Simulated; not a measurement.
# H_i (bond centre, by O) in La2O3 (P-3m1), charge −1

Aim: the structure, spin and electronic states of H_i (bond centre, by O) in La2O3 (P-3m1) with charge −1. The model is a cell of 90 host atoms with 1 H put in.

Method: plane-wave PAW DFT, PBE; relaxation and single points of a defect supercell at fixed charge in a uniform background.

### 1. Starting point

The cell holds 91 atoms: 36 La, 54 O and 1 H. Cell: a = 11.822 Å, b = 11.822 Å, c = 12.376 Å, α = 90.0°, β = 90.0°, γ = 120.0°. It derives from La2O3 (space group P-3m1). Nearest the centre at fractional (0.611, 0.722, 0.438): H91 at 0.00 Å, O90 at 1.37 Å, La51 at 1.37 Å, O44 at 2.44 Å, O84 at 2.44 Å, La47 at 3.02 Å, La87 at 3.02 Å, O60 at 3.10 Å. The cell carries charge −1.

Screening for the image-charge correction: ε∞ = (4.91, 4.91, 4.84), ε0 = (26.30, 26.30, 27.07), from a response run on this crystal (DFPT, PBEsol) at that run's own cell.

The cell's shortest repeat is 11.8 Å.

### 2. Relaxation, PBE

Each atom starts 0.05 Å or so off its site in a random direction: a symmetric start keeps its symmetry, and would miss off-centre moves and Jahn–Teller distortions. Forces are taken at the zone centre alone. The cell holds 1 electron more than the neutral one, with a uniform background that keeps it neutral on the whole.

qm1.relax_smeared/input.yaml reads:

```yaml
crystal:
  lattice:
    - [11.82171805, -9.0e-08, 0.0]
    - [-5.91085895, 10.23790819, 0.0]
    - [0.0, 0.0, 12.37571901]
  atoms:
    - { symbol: La, position: [0.22222222, 0.11111111, 0.37631461] }
    - { symbol: La, position: [0.11111111, 0.22222222, 0.12368539] }
[... 7 atom lines left out ...]
    - { symbol: O, position: [0.0, 0.0, 0.5] }
    - { symbol: La, position: [0.22222222, 0.44444444, 0.37631461] }
[... 1 atom line left out ...]
    - { symbol: O, position: [0.22222222, 0.44444444, 0.17734386] }
    - { symbol: O, position: [0.11111111, 0.55555556, 0.32265614] }
[... 3 atom lines left out ...]
    - { symbol: O, position: [0.22222222, 0.44444444, 0.67734386] }
[... 2 atom lines left out ...]
    - { symbol: La, position: [0.22222222, 0.77777778, 0.37631461] }
[... 2 atom lines left out ...]
    - { symbol: O, position: [0.11111111, 0.88888889, 0.32265614] }
[... 5 atom lines left out ...]
    - { symbol: O, position: [0.0, 0.66666667, 0.5] }
    - { symbol: La, position: [0.55555556, 0.11111111, 0.37631461] }
[... 2 atom lines left out ...]
    - { symbol: O, position: [0.44444444, 0.22222222, 0.32265614] }
[... 6 atom lines left out ...]
    - { symbol: La, position: [0.55555556, 0.44444444, 0.37631461] }
    - { symbol: La, position: [0.44444444, 0.55555556, 0.12368539] }
    - { symbol: O, position: [0.55555556, 0.44444444, 0.17734386] }
    - { symbol: O, position: [0.44444444, 0.55555556, 0.32265614] }
[... 2 atom lines left out ...]
    - { symbol: La, position: [0.44444444, 0.55555556, 0.62368539] }
    - { symbol: O, position: [0.55555556, 0.44444444, 0.67734386] }
    - { symbol: O, position: [0.44444444, 0.55555556, 0.82265614] }
    - { symbol: O, position: [0.33333333, 0.33333333, 0.5] }
    - { symbol: La, position: [0.55555556, 0.77777778, 0.37631461] }
    - { symbol: La, position: [0.44444444, 0.88888889, 0.12368539] }
    - { symbol: O, position: [0.55555556, 0.77777778, 0.17734386] }
    - { symbol: O, position: [0.44444444, 0.88888889, 0.32265614] }
[... 1 atom line left out ...]
    - { symbol: La, position: [0.55555556, 0.77777778, 0.87631461] }
    - { symbol: La, position: [0.44444444, 0.88888889, 0.62368539] }
    - { symbol: O, position: [0.55555556, 0.77777778, 0.67734386] }
[... 1 atom line left out ...]
    - { symbol: O, position: [0.33333333, 0.66666667, 0.5] }
    - { symbol: La, position: [0.88888889, 0.11111111, 0.37631461] }
[... 1 atom line left out ...]
    - { symbol: O, position: [0.88888889, 0.11111111, 0.17734386] }
    - { symbol: O, position: [0.77777778, 0.22222222, 0.32265614] }
[... 3 atom lines left out ...]
    - { symbol: O, position: [0.88888889, 0.11111111, 0.67734386] }
[... 1 atom line left out ...]
    - { symbol: O, position: [0.66666667, 0.0, 0.5] }
[... 1 atom line left out ...]
    - { symbol: La, position: [0.77777778, 0.55555556, 0.12368539] }
[... 1 atom line left out ...]
    - { symbol: O, position: [0.77777778, 0.55555556, 0.32265614] }
[... 2 atom lines left out ...]
    - { symbol: La, position: [0.77777778, 0.55555556, 0.62368539] }
[... 2 atom lines left out ...]
    - { symbol: O, position: [0.66666667, 0.33333333, 0.5] }
    - { symbol: La, position: [0.88888889, 0.77777778, 0.37631461] }
    - { symbol: La, position: [0.77777778, 0.88888889, 0.12368539] }
    - { symbol: O, position: [0.88888889, 0.77777778, 0.17734386] }
    - { symbol: O, position: [0.77777778, 0.88888889, 0.32265614] }
    - { symbol: O, position: [0.66666667, 0.66666667, 0.0] }
[... 1 atom line left out ...]
    - { symbol: La, position: [0.77777778, 0.88888889, 0.62368539] }
    - { symbol: O, position: [0.88888889, 0.77777778, 0.67734386] }
    - { symbol: O, position: [0.77777778, 0.88888889, 0.82265614] }
    - { symbol: O, position: [0.66666667, 0.66666667, 0.5] }
    - { symbol: H, position: [0.611111, 0.722222, 0.438441] }
  host:
    repeats: [3, 3, 2]
    atoms:
      - { symbol: La, position: [0.66666667, 0.33333333, 0.75262921] }
      - { symbol: La, position: [0.33333333, 0.66666667, 0.24737079] }
      - { symbol: O, position: [0.66666667, 0.33333333, 0.35468773] }
      - { symbol: O, position: [0.33333333, 0.66666667, 0.64531227] }
      - { symbol: O, position: [0.0, 0.0, 0.0] }
total_charge: -1
basis:
  ecutwfc: 420
  xc_grid: 2
hamiltonian:
  xc: pbe
  pseudopotentials: { kind: paw, paw: { folder: soft_1 } }
kpoints:
  mp_grid: { grid: [1, 1, 1] }
scf:
  occupations: { method: fermi_dirac, width: 0.01 }
  max_iter: 100
output:
  forces: true
  charged_corrections:
    epsilon: [4.91, 4.91, 4.84]
    static_epsilon: [26.3, 26.3, 27.07]
    defect_position: [0.611111, 0.722222, 0.438441]
relax:
  f_tol: 0.01
  max_steps: 80
  random_displacement: { amplitude: 0.05, seed: 9325 }
checkpoint:
  write: "../qm1.relax_smeared.run"
  compress: false
  write_wavefunctions: true
  write_every: 100000
```

On the command line:

```bash
> dft run input.yaml --threads 4 --pin off --max-ram 11304MiB --backend cpu --events-out ev --progress --plain --runs-dir out
```

Numbers of over 12 decimals in the logs are rounded to 6 here.

The log of the run:

```text
[... repeated set-up lines and file paths are left out, and long positions are rounded to six places ...]
Engine: dft, aarch64-unknown-linux-gnu
Pseudopotentials: kind: paw
Pseudopotential: La, paw, valence charge 11, recommended cutoff 420 eV (normal), soft_1/La.paw
Pseudopotential: O, paw, valence charge 6, recommended cutoff 420 eV (normal), soft_1/O.paw
Pseudopotential: H, paw, valence charge 1, recommended cutoff 420 eV (normal), soft_1/H.paw
Functional definition: PBE
  parameter kappa = 0.804
  parameter beta = 0.066725
  exchange = pbe_x(kappa = kappa, mu = beta*pi^2/3)
  correlation = pbe_c(beta = beta)
Crystal: 91 atoms, lattice volume = 1497.829 Å³
Basis set: ecut = 420 eV, 29333 PW (Γ), exchange–correlation on 160×160×180 points (8 copies of the dense FFT grid, shifted against one another)
Bands: 452, of which v1, the nominal top of the filled ones, is band 361 counted from 1 (360 counted from 0)
Symmetry: 1 space group operations
k-points: 1
Non-local potential: La, projectors of the file, l = 0: 3, l = 1: 2, l = 2: 2, l = 3: 3
Non-local potential: O, projectors of the file, l = 0: 2, l = 1: 2, l = 2: 1
Non-local potential: H, projectors of the file, l = 0: 2, l = 1: 1
PAW form: soft (Blöchl's): semilocal exchange-correlation on the pseudo side does not see the compensation charge
PAW one-centre angular grid: La, 590 points (default); XC on 64 Gauss nodes
PAW one-centre angular grid: O, 110 points (default); XC on 64 Gauss nodes
PAW one-centre angular grid: H, 110 points (default); XC on 64 Gauss nodes
Initial density: superposition of atomic densities (chi_scale 0.1, normalization cell, long waves kept (reshape's long-wave potential 0.07 eV rms))
Initial wavefunctions: pseudopotential atomic-orbital guess
Functional: x = pbe(κ = 0.804, μ = 0.219515), c = pbe(β = 0.066725)
SCF iter   1: F=—  HF=-255829.826465 eV  |F-HF|=—  |Δ(HF+E_count)|=         —  Δρ=7.10e-2  dr2=8.12e1  ethr=3.10e-3  ⟨swp⟩=5.0  Hψ=1904  notcnv=0  defer=1
preconditioner: auto → Resta (q_TF=auto, 2.416 Å⁻¹)  ε∞=5.5  [insulator: Δε(μ)=0.686 eV  Ē_g=11.542 eV  σ=0.010 eV  W_gap=1.00  n_scr=362 (ndim 8)  ℏωp=24.5 eV  f_vac=0.000  D(μ)=0.00/eV (n_scr^D=0)  ε∞_Penn≈5.5]
SCF iter   2: F=—  HF=-255820.185840 eV  |F-HF|=—  |Δ(HF+E_count)|=    9.64e0  Δρ=2.97e-2  dr2=1.86e1  ethr=3.10e-3  ⟨swp⟩=7.0  Hψ=1051  notcnv=0  defer=83
SCF iter   3: F=—  HF=-255819.288913 eV  |F-HF|=—  |Δ(HF+E_count)|=   8.97e-1  Δρ=1.80e-2  dr2=7.30e0  ethr=2.57e-3  ⟨swp⟩=8.0  Hψ=704  notcnv=0  defer=63
SCF iter   4: F=—  HF=-255819.693961 eV  |F-HF|=—  |Δ(HF+E_count)|=   4.05e-1  Δρ=1.62e-2  dr2=6.18e0  ethr=1.01e-3  ⟨swp⟩=5.0  Hψ=865  notcnv=0  defer=72
SCF iter   5: F=—  HF=-255819.333579 eV  |F-HF|=—  |Δ(HF+E_count)|=   3.60e-1  Δρ=7.62e-3  dr2=2.53e0  ethr=8.56e-4  ⟨swp⟩=5.0  Hψ=759  notcnv=0  defer=72
SCF iter   6: F=—  HF=-255819.328736 eV  |F-HF|=—  |Δ(HF+E_count)|=   4.84e-3  Δρ=3.39e-3  dr2=3.27e-1  ethr=3.51e-4  ⟨swp⟩=4.0  Hψ=892  notcnv=0  defer=74
SCF iter   7: F=—  HF=-255819.357282 eV  |F-HF|=—  |Δ(HF+E_count)|=   2.85e-2  Δρ=2.70e-3  dr2=1.14e-1  ethr=4.53e-5  ⟨swp⟩=6.0  Hψ=940  notcnv=0  defer=74
SCF iter   8: F=—  HF=-255819.357594 eV  |F-HF|=—  |Δ(HF+E_count)|=   3.11e-4  Δρ=1.02e-3  dr2=3.32e-2  ethr=1.58e-5  ⟨swp⟩=4.0  Hψ=1054  notcnv=0  defer=74
SCF iter   9: F=—  HF=-255819.358342 eV  |F-HF|=—  |Δ(HF+E_count)|=   7.49e-4  Δρ=4.36e-4  dr2=5.67e-3  ethr=4.61e-6  ⟨swp⟩=5.0  Hψ=572  notcnv=0  defer=74
SCF iter  10: F=—  HF=-255819.358888 eV  |F-HF|=—  |Δ(HF+E_count)|=   5.46e-4  Δρ=2.78e-4  dr2=2.43e-3  ethr=7.86e-7  ⟨swp⟩=4.0  Hψ=734  notcnv=0  defer=74
SCF iter  11: F=—  HF=-255819.359593 eV  |F-HF|=—  |Δ(HF+E_count)|=   7.05e-4  Δρ=7.62e-5  dr2=1.22e-4  ethr=3.36e-7  ⟨swp⟩=2.0  Hψ=615  notcnv=0  defer=74
SCF iter  12: F=—  HF=-255819.359631 eV  |F-HF|=—  |Δ(HF+E_count)|=   3.79e-5  Δρ=4.82e-5  dr2=4.02e-5  ethr=1.69e-8  ⟨swp⟩=3.0  Hψ=673  notcnv=0  defer=74
SCF iter  13: F=—  HF=-255819.359637 eV  |F-HF|=—  |Δ(HF+E_count)|=   5.85e-6  Δρ=1.95e-5  dr2=1.61e-5  ethr=5.57e-9  ⟨swp⟩=3.0  Hψ=868  notcnv=0  defer=74
SCF iter  14: F=-255819.359637 eV  HF=-255819.359638 eV  |F-HF|=1.20e-6  |Δ(HF+E_count)|=   1.06e-6  Δρ=6.92e-6  dr2=1.62e-6  ethr=3.46e-10  ⟨swp⟩=5.0  Hψ=1696  notcnv=0
SCF 1 converged in 14 iterations: F = -255819.359637 eV  dr2 = 1.62e-6
  greatest PAW one-centre occupation: 0.971 electrons in one spin orbital (limit 2), on the La atom at site 70 (counted from 0), in its partial waves of l = 0
relax step   1: F+E_penalty+E_count = -255819.35963691 eV  Δ(F+E_penalty+E_count) = +0.000e0 eV  max|allowed force component| = 1.196e1 eV/Å  Δτ_max = 0.0000 Å  (14 SCF iters, dr2 threshold 2.50e-6 eV, accepted)
[... the SCF cycles and remarks between the steps are left out from here to the last step ...]
relax step   2: F+E_penalty+E_count = -255822.97340902 eV  Δ(F+E_penalty+E_count) = -3.614e0 eV  max|allowed force component| = 4.574e0 eV/Å  Δτ_max = 0.1948 Å  (10 SCF iters, dr2 threshold 1.00e-4 eV, accepted)
relax step   3: F+E_penalty+E_count = -255824.36323127 eV  Δ(F+E_penalty+E_count) = -1.390e0 eV  max|allowed force component| = 2.264e0 eV/Å  Δτ_max = 0.1946 Å  (8 SCF iters, dr2 threshold 1.00e-4 eV, accepted)
relax step   4: F+E_penalty+E_count = -255825.00643141 eV  Δ(F+E_penalty+E_count) = -6.432e-1 eV  max|allowed force component| = 1.335e0 eV/Å  Δτ_max = 0.1948 Å  (7 SCF iters, dr2 threshold 1.00e-4 eV, accepted)
relax step   5: F+E_penalty+E_count = -255825.35323593 eV  Δ(F+E_penalty+E_count) = -3.468e-1 eV  max|allowed force component| = 4.607e-1 eV/Å  Δτ_max = 0.1950 Å  (6 SCF iters, dr2 threshold 1.00e-4 eV, accepted)
relax step   6: F+E_penalty+E_count = -255825.48426855 eV  Δ(F+E_penalty+E_count) = -1.310e-1 eV  max|allowed force component| = 5.227e-1 eV/Å  Δτ_max = 0.1939 Å  (7 SCF iters, dr2 threshold 2.53e-5 eV, accepted)
relax step   7: F+E_penalty+E_count = -255825.64257160 eV  Δ(F+E_penalty+E_count) = -1.583e-1 eV  max|allowed force component| = 8.507e-1 eV/Å  Δτ_max = 0.2000 Å  (9 SCF iters, dr2 threshold 3.25e-5 eV, accepted)
relax step   8: F+E_penalty+E_count = -255825.80713399 eV  Δ(F+E_penalty+E_count) = -1.646e-1 eV  max|allowed force component| = 1.265e0 eV/Å  Δτ_max = 0.0695 Å  (6 SCF iters, dr2 threshold 1.00e-4 eV, accepted)
relax step   9: F+E_penalty+E_count = -255826.25980287 eV  Δ(F+E_penalty+E_count) = -4.527e-1 eV  max|allowed force component| = 2.069e0 eV/Å  Δτ_max = 0.1951 Å  (7 SCF iters, dr2 threshold 1.00e-4 eV, accepted)
relax step  10: F+E_penalty+E_count = -255826.80848154 eV  Δ(F+E_penalty+E_count) = -5.487e-1 eV  max|allowed force component| = 1.781e0 eV/Å  Δτ_max = 0.2000 Å  (6 SCF iters, dr2 threshold 1.00e-4 eV, accepted)
relax step  11: F+E_penalty+E_count = -255827.26405946 eV  Δ(F+E_penalty+E_count) = -4.556e-1 eV  max|allowed force component| = 1.026e0 eV/Å  Δτ_max = 0.1950 Å  (5 SCF iters, dr2 threshold 1.00e-4 eV, accepted)
relax step  12: F+E_penalty+E_count = -255827.50615004 eV  Δ(F+E_penalty+E_count) = -2.421e-1 eV  max|allowed force component| = 5.062e-1 eV/Å  Δτ_max = 0.2000 Å  (6 SCF iters, dr2 threshold 1.00e-4 eV, accepted)
relax step  13: F+E_penalty+E_count = -255827.56234456 eV  Δ(F+E_penalty+E_count) = -5.619e-2 eV  max|allowed force component| = 2.548e-1 eV/Å  Δτ_max = 0.1626 Å  (5 SCF iters, dr2 threshold 6.23e-5 eV, accepted)
relax step  14: F+E_penalty+E_count = -255827.60342466 eV  Δ(F+E_penalty+E_count) = -4.108e-2 eV  max|allowed force component| = 2.058e-1 eV/Å  Δτ_max = 0.2000 Å  (7 SCF iters, dr2 threshold 1.58e-5 eV, accepted)
relax step  15: F+E_penalty+E_count = -255827.64261760 eV  Δ(F+E_penalty+E_count) = -3.919e-2 eV  max|allowed force component| = 2.264e-1 eV/Å  Δτ_max = 0.1941 Å  (7 SCF iters, dr2 threshold 1.07e-5 eV, accepted)
relax step  16: F+E_penalty+E_count = -255827.67383127 eV  Δ(F+E_penalty+E_count) = -3.121e-2 eV  max|allowed force component| = 8.029e-2 eV/Å  Δτ_max = 0.2000 Å  (6 SCF iters, dr2 threshold 3.34e-5 eV, accepted)
relax step  17: F+E_penalty+E_count = -255827.68353629 eV  Δ(F+E_penalty+E_count) = -9.705e-3 eV  max|allowed force component| = 4.619e-2 eV/Å  Δτ_max = 0.1078 Å  (7 SCF iters, dr2 threshold 8.11e-7 eV, accepted)
relax step  18: F+E_penalty+E_count = -255827.68463483 eV  Δ(F+E_penalty+E_count) = -1.099e-3 eV  max|allowed force component| = 1.723e-2 eV/Å  Δτ_max = 0.0278 Å  (7 SCF iters, dr2 threshold 2.68e-7 eV, accepted)
SCF iter   1: F=—  HF=-255827.683938 eV  |F-HF|=—  |Δ(HF+E_count)|=         —  Δρ=2.06e-4  dr2=4.36e-4  ethr=5.97e-7  ⟨swp⟩=5.0  Hψ=1067  notcnv=0  defer=84
SCF iter   2: F=—  HF=-255827.683893 eV  |F-HF|=—  |Δ(HF+E_count)|=   4.56e-5  Δρ=1.09e-4  dr2=1.29e-4  ethr=6.04e-8  ⟨swp⟩=2.0  Hψ=683  notcnv=0  defer=84
SCF iter   3: F=—  HF=-255827.683863 eV  |F-HF|=—  |Δ(HF+E_count)|=   3.01e-5  Δρ=6.07e-5  dr2=4.75e-5  ethr=1.79e-8  ⟨swp⟩=2.0  Hψ=693  notcnv=0  defer=84
SCF iter   4: F=—  HF=-255827.684734 eV  |F-HF|=—  |Δ(HF+E_count)|=   8.72e-4  Δρ=1.02e-5  dr2=1.52e-6  ethr=6.58e-9  ⟨swp⟩=2.0  Hψ=693  notcnv=0  defer=84
SCF iter   5: F=—  HF=-255827.684735 eV  |F-HF|=—  |Δ(HF+E_count)|=   3.63e-7  Δρ=4.65e-6  dr2=2.81e-7  ethr=2.10e-10  ⟨swp⟩=2.0  Hψ=692  notcnv=0  defer=84
SCF iter   6: F=-255827.684735 eV  HF=-255827.684735 eV  |F-HF|=2.37e-8  |Δ(HF+E_count)|=   1.81e-8  Δρ=2.30e-6  dr2=6.75e-8  ethr=1.39e-11  ⟨swp⟩=4.0  Hψ=1504  notcnv=0
SCF 19 converged in 6 iterations: F = -255827.684735 eV  dr2 = 6.75e-8
relax step  19: F+E_penalty+E_count = -255827.68473482 eV  Δ(F+E_penalty+E_count) = -1.000e-4 eV  max|allowed force component| = 3.662e-3 eV/Å  Δτ_max = 0.0073 Å  (6 SCF iters, accepted)
NSCF: frozen V_eff on 1 k-points
the band table was solved once a step of the walk had ended and its energy, with any forces and stress, was formed, with the checks that follow a solve (2383 applications of the Hamiltonian). They found nothing against the state; [...]
SCF converged after 6 iterations
Free energy (F): -255827.684735 eV
Harris-Foulkes:  -255827.684735 eV  (|F-HF|=2.37e-8)
Internal energy: -255827.684735 eV  (E = F + TS)
E sigma→0 (E₀):  -255827.684735 eV
Fermi energy:    11.753682 eV
--- Per-component energies (eV) ---
  E_band       = -313.050412
  E_kinetic    = 15875.590702
  E_local      = -27305.276884  (includes V_loc(G=0)·N_el)
  E_nonlocal   = 5966.660555
  E_hartree    = 10186.357699
  E_xc         = -9091.120698
  E_vxc        = -10258.221569  (∫ρ·V_xc dr)
  E_paw        = -203781.141933  (= ΣΔE_a)
  E_vpaw       = -4964.565636  (= ΣTr[D̂ρ^β])
  E_aug_tail   = 0.039705  (compensation charges beyond the density's cutoff)
  E_ewald      = -47678.793881
  E_smearing   = -0.000000  (= −TS)
  E_closure    = 0.000000  (closes the sum)
  E_deformation_potential = -20.200672  (in the stress; not in F)
  Σ components = -255827.684735   (vs F -255827.684735, Δ=0.00e0)
--- Forces (eV/Å), atoms counted from 1 ---
  atom   1  La    -0.00025587     0.00006413     0.00108529
  atom   2  La    -0.00059179     0.00016667    -0.00138147
  [... 38 atoms left out ...]
  atom  41  La     0.00054612     0.00045782     0.00045576
  [... 2 atoms left out ...]
  atom  44  O      0.00043919    -0.00147436    -0.00136109
  [... 2 atoms left out ...]
  atom  47  La     0.00018615     0.00006216    -0.00036504
  [... 3 atoms left out ...]
  atom  51  La     0.00051587     0.00090433     0.00030731
  [... 8 atoms left out ...]
  atom  60  O     -0.00032920    -0.00121947     0.00000536
  [... 9 atoms left out ...]
  atom  70  O      0.00070564     0.00111634    -0.00027180
  [... 13 atoms left out ...]
  atom  84  O      0.00096746    -0.00003688    -0.00004483
  [... 2 atoms left out ...]
  atom  87  La     0.00159908     0.00047316    -0.00172580
  [... 2 atoms left out ...]
  atom  90  O     -0.00082583     0.00030428     0.00001504
  atom  91  H      0.00011928    -0.00030616     0.00366144
  max |Σ_I F_I| component: 4.56e-5 eV/Å
--- Charged-cell corrections in eV (Makov–Payne, q = -1.000 e, ε = [26.300, 26.300, 27.070]) ---
  F (periodic)     = -255827.684735  (uncorrected; the corrections below are reported, never added to it)
  E_corr1          = +0.067539  (monopole, q²α_M/2ε̄L, of the cell on which ε is isotropic)
  F Makov-Payne    = -255827.617196  (F + E_corr1; no measured alignment; for a localised charge, not one spread in a band: unchecked)
  no potential alignment in this run, which stands beside a crystal: run the host's input off dft write-host-input, and read the two finished runs by dft place-levels (neither reads a slab, a wire or a sheet, whose cell leaves a vacuum)
--- Band table (eV) ---
  k-point 0: bands = ["-20.4862", "-20.4063", "-20.4016", "-20.4009", [... 444 left out ...] "14.5865", "14.6001", "14.6002", "14.6036"]
--- Relaxed structure (19 steps of the walk, 19 accepted, 0 SCFs on fresh bases) ---
  F+E_penalty+E_count = -255827.68473482 eV   max|allowed force component| = 3.662e-3 eV/Å
  atoms:
    - { symbol: La, position: [0.222581, 0.110784, 0.376431] }
    - { symbol: La, position: [0.112056, 0.221307, 0.123537] }
    [... 38 atoms left out ...]
    - { symbol: La, position: [0.557584, 0.444877, 0.376010] }
    [... 2 atoms left out ...]
    - { symbol: O, position: [0.445382, 0.556430, 0.319371] }
    [... 2 atoms left out ...]
    - { symbol: La, position: [0.449034, 0.563621, 0.625888] }
    [... 3 atoms left out ...]
    - { symbol: La, position: [0.555839, 0.777516, 0.365277] }
    [... 8 atoms left out ...]
    - { symbol: O, position: [0.307395, 0.653335, 0.495735] }
    [... 9 atoms left out ...]
    - { symbol: O, position: [0.680028, 0.025953, 0.495754] }
    [... 13 atoms left out ...]
    - { symbol: O, position: [0.776935, 0.887982, 0.319347] }
    [... 2 atoms left out ...]
    - { symbol: La, position: [0.769755, 0.884351, 0.625907] }
    [... 2 atoms left out ...]
    - { symbol: O, position: [0.680344, 0.653028, 0.495753] }
    - { symbol: H, position: [0.556032, 0.777310, 0.539254] }
```

Run time: 6.4 min. Hardware: 4 threads of Arm Neoverse V1, shared host; peak memory 2.4 GiB.

Relaxation path:

```csv
step,energy less that of the first step (eV),largest force component (eV/Å)
1,0.0000,11.9613
2,-3.6138,4.5736
3,-5.0036,2.2638
4,-5.6468,1.3354
5,-5.9936,0.4607
6,-6.1246,0.5227
7,-6.2829,0.8507
8,-6.4475,1.2652
9,-6.9002,2.0689
10,-7.4488,1.7812
11,-7.9044,1.0261
12,-8.1465,0.5062
13,-8.2027,0.2548
14,-8.2438,0.2058
15,-8.2830,0.2264
16,-8.3142,0.0803
17,-8.3239,0.0462
18,-8.3250,0.0172
19,-8.3251,0.0037
```

The atoms that moved most (Å, from the sites as typed, ahead of the random displacement, the mean shift of all atoms taken out):

```csv
atom,dx,dy,dz,length
H91,-0.972,0.561,1.247,1.678
O58,0.011,-0.006,0.382,0.382
O90,0.247,-0.143,-0.053,0.290
O60,-0.223,-0.139,-0.054,0.269
O70,0.009,0.263,-0.053,0.268
O53,0.010,-0.006,-0.190,0.190
La56,0.011,-0.006,0.160,0.160
La51,0.010,-0.006,-0.137,0.138
```

The largest force component ends at 0.0037 eV/Å, within the tolerance of 0.01 eV/Å. The energy fell by 8.33 eV, counted from the randomly displaced start.

Neighbours of H91 at the end:

```csv
atom,distance (Å)
O58,2.091
La51,2.153
La47,2.436
La87,2.437
La57,2.439
O90,2.601
O60,2.602
O70,2.602
```

(Continued in part 2 of 2.)

[Logs are printed without paths, hosts, clocks, repeated set-up lines and the standing remarks that a program may print on its own settings, such as how far it seeks lower states.]

[Hosts, paths, dates, database ids (printed as entryN), source tags and the programs' standing remarks are cut or masked in the printed files.]

[A defect's name tells the site on which it was built; relaxed atoms can leave that site.]

[For some hosts the program warned that the k-mesh of the response run may be too coarse for force constants and the static dielectric constant; such warnings are not shown here.]
